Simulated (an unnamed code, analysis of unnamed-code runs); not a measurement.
# V_Br (site 2) in Li6MgBr8 (Fm-3m), charge 0

Aim: the structure, spin and electronic states of V_Br (site 2) in Li6MgBr8 (Fm-3m) with charge 0. The model is a cell of 60 host atoms with 1 Br taken out.

Program: the unnamed code. Level of theory: plane-wave PAW DFT, PBEsol; relaxation and single points of a defect supercell. Results are calculated unless marked as measured.

## 1. Starting point

The cell holds 59 atoms: 24 Li, 4 Mg and 31 Br. Cell: a = 10.847 Å, b = 10.847 Å, c = 10.847 Å, α = 90.0°, β = 90.0°, γ = 90.0°. It derives from Li6MgBr8 (space group Fm-3m). Nearest the centre at fractional (0.250, 0.250, 0.750): Li21 at 2.71 Å, Li2 at 2.71 Å, Li13 at 2.71 Å, Li7 at 2.71 Å, Li17 at 2.71 Å, Li9 at 2.71 Å, Br54 at 3.84 Å, Br53 at 3.84 Å.

Screening for the image-charge correction: ε∞ = 3.52, ε0 = 11.03, from a response run on this crystal (DFPT, PBEsol) at that run's own cell.

The cell's shortest repeat is 10.8 Å.

Spin is on, and the cell's moment is fixed at 1 μB.

## 2. Relaxing the atoms, PBEsol

Random displacements of about 0.08 Å break the site symmetry at the start, so that the relaxation can reach a distorted minimum if there is one. Forces are taken at the zone centre alone. The electron count is odd, so at least one spin is unpaired; this run locks the moment at 1 μB.

q0_M1.relax_smeared/input.yaml reads:

```yaml
crystal:
  lattice:
    - [10.84714592, 0.0, 0.0]
    - [0.0, 10.84714592, 0.0]
    - [0.0, 0.0, 10.84714592]
  atoms:
    - { symbol: Li, position: [0.25, 0.0, 0.25] }
    - { symbol: Li, position: [0.25, 0.5, 0.75] }
    - { symbol: Li, position: [0.75, 0.0, 0.75] }
    - { symbol: Li, position: [0.75, 0.5, 0.25] }
    - { symbol: Li, position: [0.0, 0.25, 0.25] }
    - { symbol: Li, position: [0.0, 0.75, 0.75] }
    - { symbol: Li, position: [0.5, 0.25, 0.75] }
    - { symbol: Li, position: [0.5, 0.75, 0.25] }
    - { symbol: Li, position: [0.0, 0.25, 0.75] }
    - { symbol: Li, position: [0.0, 0.75, 0.25] }
    - { symbol: Li, position: [0.5, 0.25, 0.25] }
    - { symbol: Li, position: [0.5, 0.75, 0.75] }
    - { symbol: Li, position: [0.25, 0.0, 0.75] }
    - { symbol: Li, position: [0.25, 0.5, 0.25] }
    - { symbol: Li, position: [0.75, 0.0, 0.25] }
    - { symbol: Li, position: [0.75, 0.5, 0.75] }
    - { symbol: Li, position: [0.25, 0.25, 0.0] }
    - { symbol: Li, position: [0.25, 0.75, 0.5] }
    - { symbol: Li, position: [0.75, 0.25, 0.5] }
    - { symbol: Li, position: [0.75, 0.75, 0.0] }
    - { symbol: Li, position: [0.25, 0.25, 0.5] }
    - { symbol: Li, position: [0.25, 0.75, 0.0] }
    - { symbol: Li, position: [0.75, 0.25, 0.0] }
    - { symbol: Li, position: [0.75, 0.75, 0.5] }
    - { symbol: Mg, position: [0.0, 0.0, 0.0] }
    - { symbol: Mg, position: [0.0, 0.5, 0.5] }
    - { symbol: Mg, position: [0.5, 0.0, 0.5] }
    - { symbol: Mg, position: [0.5, 0.5, 0.0] }
    - { symbol: Br, position: [0.25, 0.25, 0.25] }
    - { symbol: Br, position: [0.25, 0.75, 0.75] }
    - { symbol: Br, position: [0.75, 0.25, 0.75] }
    - { symbol: Br, position: [0.75, 0.75, 0.25] }
    - { symbol: Br, position: [0.25, 0.25, 0.75] }
    - { symbol: Br, position: [0.25, 0.75, 0.25] }
    - { symbol: Br, position: [0.75, 0.25, 0.25] }
    - { symbol: Br, position: [0.75, 0.75, 0.75] }
    - { symbol: Br, position: [0.0, 0.24494824, 0.0] }
    - { symbol: Br, position: [0.0, 0.74494824, 0.5] }
    - { symbol: Br, position: [0.5, 0.24494824, 0.5] }
    - { symbol: Br, position: [0.5, 0.74494824, 0.0] }
    - { symbol: Br, position: [0.25505176, 0.0, 0.5] }
    - { symbol: Br, position: [0.25505176, 0.5, 0.0] }
    - { symbol: Br, position: [0.75505176, 0.0, 0.0] }
    - { symbol: Br, position: [0.75505176, 0.5, 0.5] }
    - { symbol: Br, position: [0.24494824, 0.0, 0.0] }
    - { symbol: Br, position: [0.24494824, 0.5, 0.5] }
    - { symbol: Br, position: [0.74494824, 0.0, 0.5] }
    - { symbol: Br, position: [0.74494824, 0.5, 0.0] }
    - { symbol: Br, position: [0.0, 0.0, 0.75505176] }
    - { symbol: Br, position: [0.0, 0.5, 0.25505176] }
    - { symbol: Br, position: [0.5, 0.0, 0.25505176] }
    - { symbol: Br, position: [0.5, 0.5, 0.75505176] }
    - { symbol: Br, position: [0.0, 0.0, 0.24494824] }
    - { symbol: Br, position: [0.0, 0.5, 0.74494824] }
    - { symbol: Br, position: [0.5, 0.0, 0.74494824] }
    - { symbol: Br, position: [0.5, 0.5, 0.24494824] }
    - { symbol: Br, position: [0.0, 0.25505176, 0.5] }
    - { symbol: Br, position: [0.0, 0.75505176, 0.0] }
    - { symbol: Br, position: [0.5, 0.25505176, 0.0] }
    - { symbol: Br, position: [0.5, 0.75505176, 0.5] }
  supercell: [1, 1, 1]
  defects: [{ vacancy: 32 }]
basis:
  ecutwfc: 340
  xc_grid: 2
hamiltonian:
  xc: pbesol
kpoints:
  mp_grid: { grid: [1, 1, 1] }
magnetization:
  spin_polarized: true
  initial_magnetization: 1
  spin_locking: { lock_magnetization: hard }
scf:
  occupations: { method: fermi_dirac, width: 0.01 }
  max_iter: 100
output:
  forces: true
  charged_corrections: { epsilon: 3.52, static_epsilon: 11.03 }
relax:
  f_tol: 0.01
  max_steps: 80
  random_displacement: { amplitude: 0.08, seed: 8 }
checkpoint:
  write: "../q0_M1.relax_smeared.run"
  compress: false
  write_wavefunctions: true
  write_every: 100000
```

Command:

```
> dft run input.yaml --threads 4 --pin off --max-ram 7536MiB --backend cpu --events-out ev --progress --plain --runs-dir out
```

Numbers of over 12 decimals in the logs are rounded to 6 here.

The log of the run:

```text
[... repeated set-up lines and file paths are left out, and long positions are rounded to six places ...]
Warning: basis.ecutwfc = 340 eV is below the records' recommended 420 eV, and the density's cutoff is lower with it unless basis.ecutrho_ratio is high enough to keep the records' density cutoff: compare with a run at a higher cutoff
Engine: dft, x86_64-unknown-linux-gnu
Pseudopotentials: kind: paw
Pseudopotential: Li, paw, valence charge 3, recommended cutoff 420 eV (normal), Li.paw
Pseudopotential: Mg, paw, valence charge 10, recommended cutoff 420 eV (normal), Mg.paw
Pseudopotential: Br, paw, valence charge 7, recommended cutoff 420 eV (normal), Br.paw
Functional definition: PBEsol
  exchange = pbesol_x
  correlation = pbesol_c
Crystal: 59 atoms, lattice volume = 1276.281 Å³
Basis set: ecut = 340 eV, 18037 PW (Γ), exchange–correlation on 144×144×144 points (8 copies of the dense FFT grid, shifted against one another)
Bands: 224, of which v1, the nominal top of the filled ones, is band 165 counted from 1 (164 counted from 0)
Symmetry: 1 space group operations
k-points: 1
Non-local potential: Li, projectors of the file, l = 0: 3, l = 1: 2, l = 2: 1
Non-local potential: Mg, projectors of the file, l = 0: 3, l = 1: 2, l = 2: 1
Non-local potential: Br, projectors of the file, l = 0: 2, l = 1: 2, l = 2: 2
PAW form: soft (Blöchl's): semilocal exchange-correlation on the pseudo side does not see the compensation charge
PAW frozen core: Mg, regenerated for the run's functional, and the local potential with it (the file was generated under x = pbe(κ = 0.804, μ = 0.219515), c = pbe(β = 0.066725))
PAW frozen core: Br, regenerated for the run's functional, and the local potential with it (the file was generated under x = pbe(κ = 0.804, μ = 0.219515), c = pbe(β = 0.066725))
PAW one-centre angular grid: Li, 110 points (default); XC on 64 Gauss nodes
PAW one-centre angular grid: Mg, 110 points (default); XC on 64 Gauss nodes
PAW one-centre angular grid: Br, 110 points (default); XC on 64 Gauss nodes
Initial density: superposition of atomic densities (chi_scale 0.1, normalization cell, long waves kept (reshape's long-wave potential 0.19 eV rms))
Starting moments: Σ|m| = 1 μB on 59 of 59 sites
Initial wavefunctions: pseudopotential atomic-orbital guess
Functional: x = pbesol(κ = 0.804, μ = 0.123457), c = pbesol(β = 0.046)
SCF iter   1: F=—  HF=-97445.798256 eV  |F-HF|=—  |Δ(HF+E_count)|=         —  Δρ=1.82e-2 (↑1.67e-2 ↓1.82e-2)  dr2=2.23e1  dr2_m=3.92e-2  M=1.000 μB ∫|m|=1.006 μB  β_m=0.30  ethr=3.10e-3  ⟨swp⟩=7.0  Hψ=2042  notcnv=0  defer=92
preconditioner: auto → Resta (q_TF=auto, 2.177 Å⁻¹)  ε∞=3.7  [insulator: Δε(μ)=1.177 eV  Ē_g=8.574 eV  σ=0.010 eV  W_gap=1.00  n_scr=250 (ndim 8)  ℏωp=14.2 eV  f_vac=0.002  D(μ)=0.00/eV (n_scr^D=0)  ε∞_Penn≈3.7]
spin=Collinear: Resta preconditioning applied to the charge; magnetization (m = ρ↑ − ρ↓) channel mixes plain (no charge-response kernel on spin).
SCF iter   2: F=—  HF=-97441.591932 eV  |F-HF|=—  |Δ(HF+E_count)|=    4.21e0  Δρ=1.23e-2 (↑1.12e-2 ↓1.23e-2)  dr2=9.52e0  dr2_m=2.11e-2  M=1.000 μB ∫|m|=1.010 μB  β_m=0.57  ethr=3.10e-3  ⟨swp⟩=3.0  Hψ=846  notcnv=0  defer=108
SCF iter   3: F=—  HF=-97438.765486 eV  |F-HF|=—  |Δ(HF+E_count)|=    2.83e0  Δρ=2.21e-3 (↑2.08e-3 ↓2.21e-3)  dr2=3.38e-1  dr2_m=4.47e-4  M=1.000 μB ∫|m|=1.029 μB  β_m=0.79  ethr=2.89e-3  ⟨swp⟩=3.5  Hψ=692  notcnv=0  defer=108
SCF iter   4: F=—  HF=-97438.709379 eV  |F-HF|=—  |Δ(HF+E_count)|=   5.61e-2  Δρ=3.69e-4 (↑3.50e-4 ↓3.69e-4)  dr2=1.23e-2  dr2_m=1.16e-5  M=1.000 μB ∫|m|=1.035 μB  β_m=0.89  ethr=1.03e-4  ⟨swp⟩=3.0  Hψ=862  notcnv=0  defer=108
SCF iter   5: F=—  HF=-97438.716946 eV  |F-HF|=—  |Δ(HF+E_count)|=   7.57e-3  Δρ=9.94e-5 (↑9.58e-5 ↓9.94e-5)  dr2=1.31e-3  dr2_m=1.27e-6  M=1.000 μB ∫|m|=1.035 μB  β_m=0.95  ethr=3.74e-6  ⟨swp⟩=3.5  Hψ=550  notcnv=0  defer=108
SCF iter   6: F=—  HF=-97438.718316 eV  |F-HF|=—  |Δ(HF+E_count)|=   1.37e-3  Δρ=3.27e-5 (↑3.27e-5 ↓3.22e-5)  dr2=8.94e-5  dr2_m=3.65e-8  M=1.000 μB ∫|m|=1.035 μB  β_m=0.96  ethr=3.99e-7  ⟨swp⟩=2.5  Hψ=680  notcnv=0  defer=108
SCF iter   7: F=—  HF=-97438.718407 eV  |F-HF|=—  |Δ(HF+E_count)|=   9.08e-5  Δρ=8.77e-6 (↑8.53e-6 ↓8.77e-6)  dr2=9.24e-6  dr2_m=5.68e-9  M=1.000 μB ∫|m|=1.035 μB  β_m=0.98  ethr=2.72e-8  ⟨swp⟩=2.0  Hψ=672  notcnv=0  defer=108
SCF iter   8: F=-97438.718419 eV  HF=-97438.718419 eV  |F-HF|=6.46e-7  |Δ(HF+E_count)|=   1.16e-5  Δρ=2.22e-6 (↑2.21e-6 ↓2.22e-6)  dr2=3.83e-7  dr2_m=4.51e-10  M=1.000 μB ∫|m|=1.035 μB  ethr=7.60e-10  ⟨swp⟩=4.0  Hψ=1301  notcnv=0
SCF 1 converged in 8 iterations: F = -97438.718419 eV  dr2 = 3.83e-7
  greatest PAW one-centre occupation: 1.000 electrons in one spin orbital (limit 2), on the Mg atom at site 24 (counted from 0), in its partial waves of l = 0
relax step   1: F+E_penalty+E_count = -97438.71841919 eV  Δ(F+E_penalty+E_count) = +0.000e0 eV  max|allowed force component| = 5.240e-1 eV/Å  Δτ_max = 0.0000 Å  (8 SCF iters, dr2 threshold 2.50e-6 eV, accepted)
[... the SCF cycles and remarks between the steps are left out from here to the last step ...]
relax step   2: F+E_penalty+E_count = -97438.93868847 eV  Δ(F+E_penalty+E_count) = -2.203e-1 eV  max|allowed force component| = 2.809e-1 eV/Å  Δτ_max = 0.1918 Å  (5 SCF iters, dr2 threshold 1.72e-5 eV, accepted)
relax step   3: F+E_penalty+E_count = -97439.18367174 eV  Δ(F+E_penalty+E_count) = -2.450e-1 eV  max|allowed force component| = 1.668e-2 eV/Å  Δτ_max = 0.1371 Å  (6 SCF iters, dr2 threshold 4.93e-6 eV, accepted)
SCF iter   1: F=—  HF=-97439.185236 eV  |F-HF|=—  |Δ(HF+E_count)|=         —  Δρ=3.77e-4 (↑3.28e-4 ↓3.77e-4)  dr2=5.10e-3  dr2_m=1.74e-5  M=1.000 μB ∫|m|=1.038 μB  β_m=0.30  ethr=1.24e-5  ⟨swp⟩=5.5  Hψ=1187  notcnv=0  defer=108
SCF iter   2: F=—  HF=-97439.184807 eV  |F-HF|=—  |Δ(HF+E_count)|=   4.29e-4  Δρ=2.67e-4 (↑2.31e-4 ↓2.67e-4)  dr2=2.50e-3  dr2_m=9.38e-6  M=1.000 μB ∫|m|=1.038 μB  β_m=0.65  ethr=1.55e-6  ⟨swp⟩=1.5  Hψ=518  notcnv=0  defer=108
SCF iter   3: F=—  HF=-97439.184472 eV  |F-HF|=—  |Δ(HF+E_count)|=   3.35e-4  Δρ=2.28e-5 (↑2.11e-5 ↓2.28e-5)  dr2=3.11e-5  dr2_m=3.75e-8  M=1.000 μB ∫|m|=1.038 μB  β_m=0.80  ethr=7.58e-7  ⟨swp⟩=2.0  Hψ=634  notcnv=0  defer=108
SCF iter   4: F=—  HF=-97439.185380 eV  |F-HF|=—  |Δ(HF+E_count)|=   9.07e-4  Δρ=5.61e-6 (↑5.10e-6 ↓5.61e-6)  dr2=1.18e-6  dr2_m=1.06e-8  M=1.000 μB ∫|m|=1.038 μB  β_m=0.90  ethr=9.45e-9  ⟨swp⟩=2.0  Hψ=620  notcnv=0  defer=108
iter 5 did not close the SCF: its close was put off for a magnetic moment that had not settled (scf_convergence_deferred on its scf_iter line)
SCF iter   5: F=-97439.185381 eV  HF=-97439.185381 eV  |F-HF|=3.04e-8  |Δ(HF+E_count)|=   8.39e-7  Δρ=9.44e-7 (↑8.87e-7 ↓9.44e-7)  dr2=4.38e-8  dr2_m=5.83e-10  M=1.000 μB ∫|m|=1.038 μB  β_m=0.95  ethr=3.04e-11  ⟨swp⟩=4.5  Hψ=1388  notcnv=0
SCF iter   6: F=-97439.185381 eV  HF=-97439.185381 eV  |F-HF|=2.18e-10  |Δ(HF+E_count)|=   3.79e-8  Δρ=1.97e-7 (↑1.97e-7 ↓1.97e-7)  dr2=2.95e-9  dr2_m=9.58e-12  M=1.000 μB ∫|m|=1.038 μB  ethr=1.33e-11  ⟨swp⟩=1.0  Hψ=1125  notcnv=0
SCF 4 converged in 6 iterations: F = -97439.185381 eV  dr2 = 2.95e-9
relax step   4: F+E_penalty+E_count = -97439.18538085 eV  Δ(F+E_penalty+E_count) = -1.709e-3 eV  max|allowed force component| = 1.921e-3 eV/Å  Δτ_max = 0.0226 Å  (6 SCF iters, accepted)
NSCF: frozen V_eff on 1 k-points
the band table was solved once a step of the walk had ended and its energy, with any forces and stress, was formed, with the checks that follow a solve (2355 applications of the Hamiltonian). They found nothing against the state; [...]
SCF converged after 6 iterations
Stability checked in part: among states of this total moment the steps that led to this state did not find it unstable. No probe was made; neither looks for a lower state of another moment (fixed_total_moment; see scf.lower_state_search)
Magnetization: 1.0000 μB (165.0000 up, 164.0000 down)
Absolute magnetization: 1.0395 μB (∫|ρ↑−ρ↓|, with the PAW one-centre terms)
Spin contamination: 0.0015 ħ² per cell (⟨S²⟩ above its minimum at these occupations)
Per-site moments (μB) at R_I (Å): [(0.00236797, 1.116252), (0.022384, 1.110879), (0.00236632, 1.116028), [... 56 left out ...]
Free energy (F): -97439.185381 eV
Harris-Foulkes:  -97439.185381 eV  (|F-HF|=2.18e-10)
Internal energy: -97439.185381 eV  (E = F + TS)
E sigma→0 (E₀):  -97439.185381 eV
Fermi energy:    6.104661 (↑ 6.323113, ↓ 4.357556) eV
--- Per-component energies (eV) ---
  E_band       = -4020.096578
  E_kinetic    = 4986.458501
  E_local      = -17340.906183  (includes V_loc(G=0)·N_el)
  E_nonlocal   = 1779.916714
  E_hartree    = 5518.253937
  E_xc         = -8500.779512
  E_vxc        = -3728.982339  (∫ρ·V_xc dr)
  E_paw        = -69884.776012  (= ΣΔE_a)
  E_vpaw       = -753.092745  (= ΣTr[D̂ρ^β])
  E_aug_tail   = 0.000895  (compensation charges beyond the density's cutoff)
  E_ewald      = -14000.449549
  E_core_change = 3.095829  (= ΣΔE_core)
  E_smearing   = -0.000000  (= −TS)
  E_closure    = -0.000000  (closes the sum)
  Σ components = -97439.185381   (vs F -97439.185381, Δ=0.00e0)
--- Forces (eV/Å), atoms counted from 1 ---
  atom   1  Li     0.00035435     0.00079466     0.00024604
  atom   2  Li    -0.00026376     0.00104993     0.00072861
  [... 4 atoms left out ...]
  atom   7  Li    -0.00144583     0.00060170     0.00056130
  [... 1 atom left out ...]
  atom   9  Li    -0.00187838     0.00025688    -0.00016761
  [... 3 atoms left out ...]
  atom  13  Li    -0.00054045     0.00060934    -0.00017536
  [... 3 atoms left out ...]
  atom  17  Li    -0.00024792    -0.00005702    -0.00087365
  [... 3 atoms left out ...]
  atom  21  Li     0.00074345    -0.00023546    -0.00037655
  [... 22 atoms left out ...]
  atom  44  Br    -0.00029273     0.00033505     0.00054835
  [... 6 atoms left out ...]
  atom  51  Br    -0.00067179     0.00018639     0.00005527
  [... 1 atom left out ...]
  atom  53  Br     0.00006576    -0.00032759     0.00010111
  atom  54  Br     0.00020928     0.00011961    -0.00000878
  [... 5 atoms left out ...]
  max |Σ_I F_I| component: 1.92e-4 eV/Å
--- Band table (eV) ---
  k-point 0 ↑: bands = ["-71.5456", "-71.5455", "-71.5455", "-71.5454", [... 216 left out ...] "10.7404", "10.7405", "10.9355", "10.9740"]
  k-point 0 ↓: bands = ["-71.5455", "-71.5454", "-71.5454", "-71.5453", [... 216 left out ...] "10.7516", "10.7517", "10.9470", "10.9817"]
--- Relaxed structure (4 steps of the walk, 4 accepted, 0 SCFs on fresh bases) ---
  F+E_penalty+E_count = -97439.18538085 eV   max|allowed force component| = 1.921e-3 eV/Å
  atoms:
    - { symbol: Li, position: [0.249120, 0.001165, 0.249679] }
    - { symbol: Li, position: [0.249321, 0.499389, 0.749589] }
    [... 4 atoms left out ...]
    - { symbol: Li, position: [0.498613, 0.250503, 0.749659] }
    [... 1 atom left out ...]
    - { symbol: Li, position: [0.000604, 0.250586, 0.749721] }
    [... 3 atoms left out ...]
    - { symbol: Li, position: [0.249324, 0.001382, 0.749709] }
    [... 3 atoms left out ...]
    - { symbol: Li, position: [0.249202, 0.250647, -0.001092] }
    [... 3 atoms left out ...]
    - { symbol: Li, position: [0.249065, 0.250634, 0.500765] }
    [... 22 atoms left out ...]
    - { symbol: Br, position: [0.244659, 0.002353, -0.002064] }
    [... 6 atoms left out ...]
    - { symbol: Br, position: [0.497579, 0.498835, 0.754232] }
    [... 1 atom left out ...]
    - { symbol: Br, position: [0.000983, 0.498902, 0.745117] }
    - { symbol: Br, position: [0.497495, 0.002322, 0.745139] }
    [... 5 atoms left out ...]
```

Run time: 26 s. Hardware: 4 threads of Intel Xeon 6975P-C (Granite Rapids), shared host; peak memory 1.6 GiB; 96 s of CPU time.

Relaxation path:

| step | energy less that of the first step (eV) | largest force component (eV/Å) |
| --- | --- | --- |
| 1 | 0.0000 | 0.5240 |
| 2 | -0.2203 | 0.2809 |
| 3 | -0.4653 | 0.0167 |
| 4 | -0.4670 | 0.0019 |

The atoms that moved most (Å, from the sites as typed, ahead of the random displacement, the mean shift of all atoms taken out):

| atom | dx | dy | dz | length |
| --- | --- | --- | --- | --- |
| Br38 | -0.020 | 0.006 | 0.019 | 0.028 |
| Br48 | 0.019 | 0.019 | -0.006 | 0.028 |
| Br44 | 0.005 | 0.019 | -0.019 | 0.027 |
| Br40 | -0.006 | 0.019 | 0.019 | 0.027 |
| Br58 | -0.019 | -0.005 | -0.019 | 0.027 |
| Br53 | 0.019 | -0.019 | 0.005 | 0.027 |
| Br41 | -0.005 | -0.018 | -0.019 | 0.027 |
| Br36 | 0.019 | 0.006 | -0.019 | 0.027 |

The largest force component ends at 0.0019 eV/Å, within the tolerance of 0.01 eV/Å. The energy fell by 0.47 eV, counted from the randomly displaced start.

The atoms nearest to the centre after the run:

| atom | distance (Å) |
| --- | --- |
| Li7 | 2.697 |
| Li13 | 2.697 |
| Li17 | 2.700 |
| Li21 | 2.704 |
| Li2 | 2.705 |
| Li9 | 2.705 |
| Br54 | 3.798 |
| Br58 | 3.800 |
| Br44 | 3.802 |
| Br38 | 3.804 |
| Br40 | 3.806 |
| Br51 | 3.808 |
| Br48 | 3.810 |
| Br41 | 3.811 |
| Br36 | 3.813 |
| Br45 | 3.817 |

[end of part 1 of 2]

[Logs are printed without paths, hosts, clocks, repeated set-up lines and the standing remarks that a program may print on its own settings, such as how far it seeks lower states.]

[Hosts, paths, dates, database ids (printed as entryN), source tags and the programs' standing remarks are cut or masked in the printed files.]

[A defect's name tells the site on which it was built; relaxed atoms can leave that site.]

[For some hosts the program warned that the k-mesh of the response run may be too coarse for force constants and the static dielectric constant; such warnings are not shown here.]
